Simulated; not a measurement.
# Sharvin conductance of Pd (Fm-3m), part 3 of 4

Aim: how many channels does Pd (Fm-3m) offer at the Fermi level, and how does that depend on direction?

unnamed code; plane-wave DFT, PBE, PAW files; ballistic transport by layer matching (Landauer), zero bias.

So far, lead conductance per cell (G₀): step 3 (current along the normal of (100)) 1.69.

## 6. Current along the normal of (211)

The cell is set up so that its first two vectors span the (211) plane. A perfect crystal passes every channel, so the count of right-moving states at the Fermi level is the result.

System of this step: Pd. It takes space group Fm-3m (No. 225, cubic). Conventional cell: a = 3.890 Å, b = 3.890 Å, c = 3.890 Å, α = 90.00°, β = 90.00°, γ = 90.00°. Pd has 12 Pd at 2.75 Å nearest. built on the (2 1 1) plane.

input.yaml

```yaml
crystal:
  lattice:
    - [6.7373312313, 0.0, 0.0]
    - [0.0, 2.7505039575, 0.0]
    - [0.0, 0.0, 4.7640126007]
  atoms:
    - { symbol: Pd, position: [0.0, 0.0, 0.0] }
    - { symbol: Pd, position: [0.3333333333, 0.5, 0.1666666667] }
    - { symbol: Pd, position: [0.6666666667, 0.0, 0.3333333333] }
    - { symbol: Pd, position: [0.0, 0.5, 0.5] }
    - { symbol: Pd, position: [0.3333333333, 0.0, 0.6666666667] }
    - { symbol: Pd, position: [0.6666666667, 0.5, 0.8333333333] }
hamiltonian:
  xc: pbe
scf:
  occupations: { method: fermi_dirac, width: 0.05 }
kpoints:
  mp_grid: { grid: [6, 14, 8] }
output:
  transmission:
    leads: [[0, 0]]
    kmesh: [12, 30]
    e_range: [-0.27, 0.27]
    de: 0.036
```

Started as:

```
dft run input.yaml --threads 4 --pin off --max-ram 14336MiB --backend cpu --events-out ev --progress --plain --runs-dir out
```

Numbers of over 12 decimals in the logs are rounded to 6 here.

What it wrote:

```text
[...]
Crystal: 6 atoms, lattice volume = 88.282 Å³
Basis set: ecut = 420 eV, 1725 PW (Γ)
Bands: 65, of which v1, the nominal top of the filled ones, is band 54 counted from 1 (53 counted from 0)
Symmetry: 24 space group operations
[...]
k-points: 208 of 672
[...]
SCF iter   1: F=—  HF=-41837.058015 eV  |F-HF|=—  |Δ(HF+E_count)|=         —  Δρ=4.22e-3  dr2=9.97e-3  ethr=1.77e-3  ⟨swp⟩=5.9  Hψ=48907  notcnv=0  defer=119
[...]
SCF iter   6: F=-41837.057757 eV  HF=-41837.057757 eV  |F-HF|=5.82e-11  |Δ(HF+E_count)|=   3.89e-8  Δρ=4.59e-6  dr2=9.70e-9  ethr=9.26e-11  ⟨swp⟩=5.8  Hψ=31597  notcnv=0
SCF 1 converged in 6 iterations: F = -41837.057757 eV  dr2 = 9.70e-9
[...]
transmission: 72 of 672 steps passed
transmission: 138 of 672 steps passed
[...]
transmission: 672 of 672 steps passed
SCF converged after 6 iterations
Free energy (F): -41837.057757 eV
[...]
Internal energy: -41836.937691 eV  (E = F + TS)
E sigma→0 (E₀):  -41836.997724 eV
Entropy (-TS):   -0.120065 eV (-20.011 meV/atom)
Fermi energy:    19.888558 eV
[...]
--- Band table (eV; the first three rows and the last of 208) ---
  k-point 0: bands = [... 50 lower, 19.2580, 19.2580, 19.8321, 19.9058, 19.9058, 20.1790, 20.1801, 22.9575, ... 7 higher]
  k-point 1: bands = [... 50 lower, 19.4828, 19.7412, 19.7644, 19.8192, 19.8578, 19.9473, 20.1006, 21.4167, ... 7 higher]
  k-point 2: bands = [... 50 lower, 19.3972, 19.4720, 19.6277, 19.6288, 19.9931, 20.0724, 20.0728, 20.6127, ... 7 higher]
  k-point 207: bands = [... 50 lower, 20.0097, 20.0097, 20.0097, 20.0097, 20.8857, 20.8857, 23.7337, 23.7337, ... 7 higher]
--- Transmission ---
  basis      : 163 plane waves across, 6 finite elements along
  points     : 112, standing for a mesh of 12 x 30
[...]
crystal 0  : Pd6, at the sites [0, 0], period 4.7640 Å: whole cells are its period
[...]
filled         : 6.8 meV over the level at which it is neutral
    channels       : 3.952778e0 a spin
[...]
```

It took 9.3 min on 4 threads of Arm Neoverse V2, shared host; peak memory 0.95 GiB; 28 min of CPU time.

This step gave:

* free energy: -41837.0578 eV
* energy at zero smearing: -41836.9977 eV
* Fermi energy: 19.89 eV
* cell area: 18.53 Å²
* ballistic conductance of the lead: 1.76e15 S/m²
* estimated errors of the lead's conductance: 0, 2.6, 2.1 % (band edges, k-mesh, distance from neutral)
* lead conductance per cell: 4.205 G₀

Per spin. Table of open channels, zone mean, lead by energy, zero at the Fermi level:

| energy (eV) | open channels, zone mean, lead |
| --- | --- |
| -0.270 | 5.67 |
| -0.234 | 5.58 |
| -0.198 | 5.64 |
| -0.162 | 5.73 |
| -0.126 | 5.61 |
| -0.090 | 5.41 |
| -0.054 | 5.02 |
| -0.018 | 4.44 |
| 0.018 | 3.95 |
| 0.054 | 3.49 |
| 0.090 | 3.19 |
| 0.126 | 2.86 |
| 0.162 | 2.71 |
| 0.198 | 2.43 |
| 0.234 | 2.25 |
| 0.270 | 1.93 |

Open channels over k1 and k2. At -0.0180 eV from the Fermi level (the log's summary may quote the solved energy on the other side of it).

Ten even steps from '_' (2.00) to '@' (7.73), each cell a mean:
```
..::++--**##**##**--++::
++++--..............--++
__**==....::::::....==**
--++**==..::++::..==**++
--++****==--++--==****++
----******==..==******--
--++****==______==****++
--++**==::..__..::==**++
--**--....::--::....--**
------::==++++++==::----
--==--**%%%%%%%%%%**--==
--------++**##**++------
--++--....::--::....--++
--++**--....__....--**++
--++**++==______==++**++
--==******--..--******==
--++******--==--******++
--++**++..::++::..++**++
..**++::..::==::..::++**
--**::______________::**
--::++--++++++++++--++::
__--****@@@@@@@@@@****--
```
Columns: k1 (b1) from -0.5 to 0.417; rows upwards: k2 (b2) from -0.5 to 0.467.

K parallel (0, 0); listed up to 1.5 Å⁻¹. Table of Im kz of the slowest decaying states by energy, zero at the Fermi level:

| energy (eV) | decay 1 (Å⁻¹) | decay 2 (Å⁻¹) | decay 3 (Å⁻¹) | decay 4 (Å⁻¹) |
| --- | --- | --- | --- | --- |
| -0.270 | 0.564 | 0.613 | 0.736 | 0.808 |
| -0.234 | 0.568 | 0.622 | 0.739 | 0.812 |
| -0.198 | 0.572 | 0.630 | 0.742 | 0.815 |
| -0.162 | 0.576 | 0.638 | 0.745 | 0.818 |
| -0.126 | 0.580 | 0.646 | 0.748 | 0.821 |
| -0.090 | 0.584 | 0.653 | 0.750 | 0.824 |
| -0.054 | 0.0363 | 0.587 | 0.660 | 0.753 |
| -0.018 | 0.149 | 0.591 | 0.667 | 0.756 |
| 0.018 | 0.233 | 0.595 | 0.674 | 0.758 |
| 0.054 | 0.0858 | 0.334 | 0.598 | 0.681 |
| 0.090 | 0.127 | 0.483 | 0.602 | 0.687 |
| 0.126 | 0.158 | 0.605 | 0.694 | 0.727 |
| 0.162 | 0.183 | 0.609 | 0.700 | 0.764 |
| 0.198 | 0.204 | 0.612 | 0.706 | 0.771 |
| 0.234 | 0.224 | 0.615 | 0.712 | 0.773 |
| 0.270 | 0.241 | 0.618 | 0.717 | 0.776 |

The ballistic conductance of the lead is 1.8e15 S/m², 4.7 % over the 1.7e15 S/m² of the last finished run, within the error estimates, leads' steps apart, of 6.8 and 2.6 %.

## 7. Sums over the Fermi surface

This step: plane-wave DFT, PBE, PAW files; ballistic transport by layer matching (Landauer), zero bias; Drude sums at 300 K from the states by energy.

Numbers from this step:

| Quantity | Value |
| --- | --- |
| neutral level | -0.007476 eV from the run's Fermi level |
| DOS at the Fermi level | 2.531 states/eV a cell |
| DOS at the Fermi level per atom | 2.531 states/eV an atom |
| plasma energies | 7.374, 7.374, 7.374 eV |
| r.m.s. Fermi speed | 347816 m/s |
| resistivity × relaxation time, principal values | 9.00e-22, 9.00e-22, 9.00e-22 Ω m s |
| resistivity × relaxation time | 9.00e-22 Ω m s |

Conductivity over relaxation time, 300 K, Cartesian axes of the cell (S/(m s)):

```
1111350000000000065536                      0                      0
                     0 1111350000000000065536                      0
                     0                      0 1111350000000000065536
```

The density of states, thermal kernel of 300 K by energy, zero at the neutral level; read off at these points:

| energy (eV) | density of states, thermal kernel of 300 K (states/eV a cell) |
| --- | --- |
| -1.50 | 1.95 |
| -1.40 | 2.02 |
| -1.35 | 2.09 |
| -1.25 | 1.92 |
| -1.20 | 1.88 |
| -1.10 | 1.74 |
| -1.00 | 1.64 |
| -0.95 | 1.61 |
| -0.85 | 1.57 |
| -0.75 | 1.56 |
| -0.70 | 1.56 |
| -0.60 | 1.59 |
| -0.55 | 1.61 |
| -0.45 | 1.70 |
| -0.35 | 1.85 |
| -0.30 | 1.97 |
| -0.20 | 2.44 |
| -0.10 | 2.95 |
| -0.05 | 2.88 |
| 0.00 | 2.53 |
| 0.05 | 2.07 |
| 0.10 | 1.67 |
| 0.20 | 1.15 |
| 0.30 | 0.619 |
| 0.35 | 0.326 |
| 0.45 | 0.232 |
| 0.55 | 0.229 |
| 0.60 | 0.229 |
| 0.70 | 0.230 |
| 0.75 | 0.231 |
| 0.85 | 0.232 |
| 0.95 | 0.235 |
| 1.00 | 0.237 |
| 1.10 | 0.239 |
| 1.20 | 0.240 |
| 1.25 | 0.241 |
| 1.35 | 0.242 |
| 1.40 | 0.242 |
| 1.50 | 0.243 |

Squared plasma energy, xx = yy = zz against chemical potential, zero at the neutral level:

chemical potential (eV), squared plasma energy, xx = yy = zz (eV²) and a bar from the least value:
```
    -1.50       87.0 ##############################
    -1.40       86.0 #############################
    -1.35       85.3 #############################
    -1.25       84.4 ############################
    -1.20       84.0 ############################
    -1.10       83.3 ###########################
    -1.00       82.5 ###########################
    -0.95       82.1 ##########################
    -0.85       81.5 ##########################
    -0.75       81.0 ##########################
    -0.70       80.8 #########################
    -0.60       80.4 #########################
    -0.55       80.3 #########################
    -0.45       79.7 #########################
    -0.35       77.6 #######################
    -0.30       75.8 ######################
    -0.20       70.6 ##################
    -0.10       63.1 #############
    -0.05       58.7 ##########
     0.00       54.4 ######
     0.05       51.0 ####
     0.10       48.9 ###
     0.20       46.6 #
     0.30       45.4 
     0.35       45.9 
     0.45       48.3 ##
     0.55       50.9 ####
     0.60       52.1 #####
     0.70       54.7 #######
     0.75       55.9 ########
     0.85       58.4 #########
     0.95       60.9 ###########
     1.00       62.2 ############
     1.10       64.7 ##############
     1.20       67.2 ################
     1.25       68.3 #################
     1.35       70.6 ##################
     1.40       71.7 ###################
     1.50       73.8 #####################
```

The last column is rho x lambda for a spherical Fermi surface alone. Sharvin, by row:

| run | G per area (S/m²) | 0.75 / (G per area) (Ω m²) |
| --- | --- | --- |
| hkl100 | 1.73e15 | 4.34e-16 |
| hkl110 | 1.74e15 | 4.32e-16 |
| hkl111 | 1.68e15 | 4.47e-16 |
| hkl211 | 1.76e15 | 4.27e-16 |

## 8. Transmission mesh of span 20 Å

This rung of the mesh ladder takes 10×10 points.

This step: plane-wave DFT, PBE, PAW files; ballistic transport by layer matching (Landauer), zero bias.

System of this step: Pd. The structure is cubic, space group Fm-3m (No. 225). Conventional cell: a = 3.890 Å, b = 3.890 Å, c = 3.890 Å, α = 90.00°, β = 90.00°, γ = 90.00°. Nearest to Pd lie 12 Pd at 2.75 Å. built on the (1 1 1) plane.

input.yaml

```yaml
crystal:
  lattice:
    - [2.7505039575, 0.0, 0.0]
    - [-1.3752519787, 2.3820063004, 0.0]
    - [0.0, 0.0, 6.7373312313]
  atoms:
    - { symbol: Pd, position: [0.0, 0.0, 0.0] }
    - { symbol: Pd, position: [0.3333333333, 0.6666666667, 0.3333333333] }
    - { symbol: Pd, position: [0.6666666667, 0.3333333333, 0.6666666667] }
hamiltonian:
  xc: pbe
scf:
  occupations: { method: fermi_dirac, width: 0.05 }
kpoints:
  mp_grid: { grid: [16, 16, 6] }
output:
  transmission:
    leads: [[0, 0]]
    kmesh: [10, 10]
    e_range: [-0.27, 0.27]
    de: 0.036
```

What it wrote:

```text
[...]
Crystal: 3 atoms, lattice volume = 44.141 Å³
Basis set: ecut = 420 eV, 857 PW (Γ)
Bands: 33, of which v1, the nominal top of the filled ones, is band 27 counted from 1 (26 counted from 0)
Symmetry: 36 space group operations
[...]
k-points: 162 of 1536
[...]
SCF iter   1: F=—  HF=-20918.534073 eV  |F-HF|=—  |Δ(HF+E_count)|=         —  Δρ=4.44e-3  dr2=6.42e-3  ethr=1.77e-3  ⟨swp⟩=6.0  Hψ=21975  notcnv=0  defer=7
[...]
SCF iter   6: F=-20918.533596 eV  HF=-20918.533596 eV  |F-HF|=1.78e-9  |Δ(HF+E_count)|=   3.18e-8  Δρ=5.17e-6  dr2=6.81e-9  ethr=1.85e-10  ⟨swp⟩=3.7  Hψ=11641  notcnv=0
SCF 1 converged in 6 iterations: F = -20918.533596 eV  dr2 = 6.81e-9
[...]
transmission: 24 of 168 steps passed
transmission: 36 of 168 steps passed
[...]
transmission: 168 of 168 steps passed
SCF converged after 6 iterations
Free energy (F): -20918.533596 eV
[...]
Internal energy: -20918.478261 eV  (E = F + TS)
E sigma→0 (E₀):  -20918.505929 eV
Entropy (-TS):   -0.055335 eV (-18.445 meV/atom)
Fermi energy:    19.904111 eV
[...]
--- Band table (eV; the first three rows and the last of 162) ---
  k-point 0: bands = [... 23 lower, 18.1523, 18.6549, 18.6549, 19.2658, 19.2658, 19.2658, 19.2658, 31.3447, ... 2 higher]
  k-point 1: bands = [... 23 lower, 18.6358, 18.6358, 18.9463, 18.9463, 19.2930, 19.5717, 19.5717, 29.4239, ... 2 higher]
  k-point 2: bands = [... 23 lower, 18.5960, 18.5960, 18.6997, 18.6997, 19.7901, 19.7901, 20.3831, 27.8753, ... 2 higher]
  k-point 161: bands = [... 23 lower, 18.4980, 19.7466, 19.7466, 19.8928, 25.5674, 25.5674, 27.1470, 27.7921, ... 2 higher]
--- Transmission ---
  basis      : 55 plane waves across, 12 finite elements along
  points     : 14, standing for a mesh of 10 x 10
[...]
crystal 0  : Pd3, at the sites [0, 0], period 6.7373 Å: whole cells are its period
[...]
filled         : 9.2 meV over the level at which it is neutral
    channels       : 1.390000e0 a spin
[...]
```

The job ended after 7.1 s (4 threads; peak memory 0.43 GiB; 20 s of CPU time).

The run finished with changed settings (output.transmission.kmesh = [10, 10]); it serves as a test.

## 9. Transmission mesh of span 40 Å

This rung of the mesh ladder takes 18×18 points.

Changes to input.yaml since step 8:

```diff
@@ -18,3 +18,3 @@
     leads: [[0, 0]]
-    kmesh: [10, 10]
+    kmesh: [18, 18]
     e_range: [-0.27, 0.27]
```

What it wrote:

```text
[...]
Crystal: 3 atoms, lattice volume = 44.141 Å³
Basis set: ecut = 420 eV, 857 PW (Γ)
Bands: 33, of which v1, the nominal top of the filled ones, is band 27 counted from 1 (26 counted from 0)
Symmetry: 36 space group operations
[...]
k-points: 162 of 1536
[...]
SCF iter   1: F=—  HF=-20918.534073 eV  |F-HF|=—  |Δ(HF+E_count)|=         —  Δρ=4.44e-3  dr2=6.42e-3  ethr=1.77e-3  ⟨swp⟩=6.0  Hψ=21975  notcnv=0  defer=7
[...]
SCF iter   6: F=-20918.533596 eV  HF=-20918.533596 eV  |F-HF|=1.78e-9  |Δ(HF+E_count)|=   3.18e-8  Δρ=5.17e-6  dr2=6.81e-9  ethr=1.85e-10  ⟨swp⟩=3.7  Hψ=11641  notcnv=0
SCF 1 converged in 6 iterations: F = -20918.533596 eV  dr2 = 6.81e-9
[...]
transmission: 48 of 444 steps passed
transmission: 96 of 444 steps passed
[...]
transmission: 444 of 444 steps passed
SCF converged after 6 iterations
Free energy (F): -20918.533596 eV
[...]
Internal energy: -20918.478261 eV  (E = F + TS)
E sigma→0 (E₀):  -20918.505929 eV
Entropy (-TS):   -0.055335 eV (-18.445 meV/atom)
Fermi energy:    19.904111 eV
[...]
--- Band table (eV; the first three rows and the last of 162) ---
  k-point 0: bands = [... 23 lower, 18.1523, 18.6549, 18.6549, 19.2658, 19.2658, 19.2658, 19.2658, 31.3447, ... 2 higher]
  k-point 1: bands = [... 23 lower, 18.6358, 18.6358, 18.9463, 18.9463, 19.2930, 19.5717, 19.5717, 29.4239, ... 2 higher]
  k-point 2: bands = [... 23 lower, 18.5960, 18.5960, 18.6997, 18.6997, 19.7901, 19.7901, 20.3831, 27.8753, ... 2 higher]
  k-point 161: bands = [... 23 lower, 18.4980, 19.7466, 19.7466, 19.8928, 25.5674, 25.5674, 27.1470, 27.7921, ... 2 higher]
--- Transmission ---
  basis      : 55 plane waves across, 12 finite elements along
  points     : 37, standing for a mesh of 18 x 18
[...]
crystal 0  : Pd3, at the sites [0, 0], period 6.7373 Å: whole cells are its period
[...]
filled         : 16.6 meV over the level at which it is neutral
    channels       : 1.391975e0 a spin
[...]
slowest decay  : 0.1890 /Å at (0.3333, 0.3333)
```

Wall time 17 s (4 threads); peak memory 0.43 GiB; 46 s of CPU time.

The run finished with changed settings (output.transmission.kmesh = [18, 18]); it serves as a test.

[end of part 3 of 4]

[Logs are printed without paths, hosts, clocks, repeated set-up lines and the standing remarks that a program may print on its own settings, such as how far it seeks lower states.]

[Hosts, paths, dates, database ids (printed as entryN), source tags and the programs' standing remarks are cut or masked in the printed files.]
